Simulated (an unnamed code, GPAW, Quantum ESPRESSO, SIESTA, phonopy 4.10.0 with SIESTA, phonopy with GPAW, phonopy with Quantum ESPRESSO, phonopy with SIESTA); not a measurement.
# SnTe (Fm-3m): modes at Γ in several programs, part 2 of 2

Wanted: relaxed cell and Γ modes of SnTe (Fm-3m), from more than one program.

Quantum ESPRESSO 7.5; DFT LDA, scalar-relativistic, plane waves, JTH PAW pseudopotentials (first level; the others are named where they enter).

So far, highest optical zone-centre mode (no LO-TO term) (cm⁻¹): step 5 (from forces to phonons, Quantum ESPRESSO LDA (own cell)) 35.2; step 8 (force constants by phonopy, GPAW LDA (own cell)) 31.9.

The database entry behind the starting cell differs from later determinations by our own check (about 0.3 % short), so it need not match the best structure at ambient conditions.

## (11) Displaced cells, SIESTA LDA DZP (own cell)

The input, forces.py:

```python
import os
import numpy as np
from ase.io import read, write
from ase.units import Rydberg
from ase.calculators.siesta import Siesta
from ase.calculators.siesta.parameters import Species
from glob import glob

def calculator(label):
    return Siesta(label='siesta', directory=label, command='mpirun -n 4 siesta < PREFIX.fdf > PREFIX.out', xc='PW92', basis_set='DZP',
                  energy_shift=0.005 * Rydberg, mesh_cutoff=800 * Rydberg, spin='non-polarized', pseudo_path=os.path.abspath('pseudo'), symlink_pseudos=True,
                  species=[Species(symbol=e, basis_set='DZP', pseudopotential=e + '.psml') for e in ['Sn', 'Te']],
                  fdf_arguments={'kgrid.MonkhorstPack': ['10 0 0 0.0', '0 10 0 0.0', '0 0 10 0.0'], 'SCF.DM.Tolerance': 1e-6, 'MaxSCFIterations': 200, 'SCF.MustConverge': True,
                                 'ElectronicTemperature': '0.1 eV', 'SCF.Mixer.Weight': 0.2, 'SCF.Mixer.History': 8, 'Diag.ParallelOverK': True,
                                 'Grid.CellSampling': ['0.5 0.5 0.0', '0.5 0.0 0.5', '0.0 0.5 0.5']})

forces = []
for name in sorted(glob('POSCAR-*')):
    atoms = read(name, format='vasp')
    atoms.calc = calculator(name.replace('POSCAR', 'disp'))
    forces.append(atoms.get_forces())
    print(name, 'energy', round(atoms.get_potential_energy(), 6), 'eV  largest force', round(float(abs(forces[-1]).max()), 5), 'eV/A', flush=True)
np.save('forces.npy', np.array(forces))
```

The input, POSCAR:

```
Sn Te
 1.0000000000000000
     0.0000000000000000    3.1395903000000001    3.1395903000000001
     3.1395903000000001    0.0000000000000000    3.1395903000000001
     3.1395903000000001    3.1395903000000001    0.0000000000000000
 Sn  Te 
   1   1
Direct
  0.0000000000000000  0.0000000000000000 -0.0000000000000000
  0.5000000000000001  0.5000000000000001  0.4999999999999999
```

The input, displace.py:

```python
import phonopy
from phonopy.interface.calculator import read_crystal_structure, write_supercells_with_displacements

cell, info = read_crystal_structure('POSCAR', interface_mode='vasp')
ph = phonopy.Phonopy(cell, supercell_matrix=[1, 1, 1], primitive_matrix='P')
ph.generate_displacements(distance=0.02)
write_supercells_with_displacements('vasp', ph.supercell, ph.supercells_with_displacements)
ph.save('phonopy_disp.yaml')
print(len(ph.supercells_with_displacements), 'displaced supercells of', len(ph.supercell), 'atoms')
```

On the command line:

```
python displace.py
python forces.py
```

Worked out from the results:

- net force left over, by displaced cell: 5.00e-5, 3.00e-5 eV/Å

The largest force component is 0.010 eV/Å.

## (12) Force constants by phonopy, SIESTA LDA DZP (own cell)

The input, phonons.py:

```python
import numpy as np
import phonopy

ph = phonopy.load('phonopy_disp.yaml', produce_fc=False, is_nac=False)
f = np.load('forces.npy')
ph.forces = f - f.mean(axis=1, keepdims=True)
ph.produce_force_constants()
ph.symmetrize_force_constants()
ph.run_qpoints([[0, 0, 0]])
print('THz', np.round(ph.qpoints.frequencies[0], 3))
ph.set_irreps([0, 0, 0], degeneracy_tolerance=0.05)
ph.show_irreps()
```

On the command line:

```
python phonons.py
```

Numbers from this step:

```yaml
highest_optical_zone_centre_mode_no_lo_to_term: 56.15 cm⁻¹
lowest_optical_zone_centre_mode: 56.15 cm⁻¹
```

No LO-TO term; unit eigenvectors of the mass-weighted matrix. The modes at Γ (shares of kinetic energy by element, %):

| mode | frequency (cm⁻¹) | symmetry | Sn % | Te % |
| --- | --- | --- | --- | --- |
| 1 | 0.0 | T1u | 48 | 52 |
| 2 | 0.0 | T1u | 48 | 52 |
| 3 | 0.0 | T1u | 48 | 52 |
| 4 | 56.1 | T1u | 52 | 48 |
| 5 | 56.1 | T1u | 52 | 48 |
| 6 | 56.1 | T1u | 52 | 48 |

The highest optical mode goes from 35 cm⁻¹ in the first level to 56 cm⁻¹, in a cell 2.7 % larger, far more than the cell should explain.

## (13) Side by side: Quantum ESPRESSO LDA JTH PAW 40 (own cell) and SIESTA LDA DZP (own cell)

Numbers from this step:

- root-mean-square difference: 20.94 cm⁻¹
- largest difference: 20.94 cm⁻¹

Optical modes, paired by symmetry label. Frequencies side by side, by row:

| q (reciprocal lattice) | mode | Quantum ESPRESSO LDA JTH PAW 40 (own cell) (cm⁻¹) | SIESTA LDA DZP (own cell) (cm⁻¹) |
| --- | --- | --- | --- |
| 0 0 0 | 4 | 35.21 | 56.15 |
| 0 0 0 | 5 | 35.21 | 56.15 |
| 0 0 0 | 6 | 35.21 | 56.15 |

The largest difference on the solved modes is 20.9 cm⁻¹, 59 % of the first level's highest frequency, on a mode that goes from 35 to 56 cm⁻¹. With one functional a miss of this size is no scatter between programs: it points to the atomic-orbital basis or the pseudopotentials of the second run.

## (14) All levels side by side

Results are set side by side.

Optical modes at the zone centre, no LO-TO term. Levels:

| level | volume (Å³/atom) | highest (cm⁻¹) | median (cm⁻¹) | lowest optical (cm⁻¹) | imaginary modes |
| --- | --- | --- | --- | --- | --- |
| Quantum ESPRESSO LDA JTH PAW 40 (own cell) | 30.13 | 35.2 | 35.2 | 35.2 | 0 |
| GPAW LDA 600 (own cell) | 30.12 | 31.9 | 31.9 | 31.9 | 0 |
| SIESTA LDA DZP (own cell) | 30.95 | 56.1 | 56.1 | 56.1 | 0 |

The highest mode spans 31.9 to 56.1 cm⁻¹ over the rows.

## (15) Summary of results

```
space group after relaxation                                                : Fm-3m
highest and lowest optical mode, Quantum ESPRESSO LDA JTH PAW 40 (own cell) : 35 and 35 cm⁻¹
highest and lowest optical mode, GPAW LDA 600 (own cell)                    : 32 and 32 cm⁻¹
highest and lowest optical mode, SIESTA LDA DZP (own cell)                  : 56 and 56 cm⁻¹
highest optical zone-centre mode (no LO-TO term) (first level)              : 35.2 cm⁻¹
```

**Reading.** With Quantum ESPRESSO LDA the optical modes of SnTe at the zone centre lie at 35 cm⁻¹, so it is stable at Γ. Without the LO-TO term the highest polar mode is the transverse one. Each in its own relaxed cell, GPAW LDA 600 misses Quantum ESPRESSO LDA JTH PAW 40 by 9.3 %, and SIESTA LDA DZP, the farthest, misses it by 59 % of its highest frequency (root mean square). GPAW LDA 600 (own cell) and SIESTA LDA DZP (own cell) stand 69 % apart by the same measure. No row of the table has an imaginary mode at the zone centre; other wavevectors were not solved. No LO-TO term was added to the displaced-cell results, so polar modes near Γ lack their splitting. These are harmonic frequencies at zero temperature: anharmonic shifts and linewidths and thermal expansion are left out. Spin-orbit coupling is left out, which can matter for the heavy elements here. The unnamed code's run uses PAW files made for PBE under another functional. The electrons are smeared by 0.1 eV in the forces, which acts like an electron temperature; in a metal or semimetal, modes can move by several per cent with it and with the k mesh.

[Host names and launcher messages were left out of these logs when they were recorded.]

[Logs are printed without paths, hosts, clocks, repeated set-up lines and the standing remarks that a program may print on its own settings, such as how far it seeks lower states.]

[Hosts, paths, dates, database ids (printed as entryN), source tags and the programs' standing remarks are cut or masked in the printed files.]
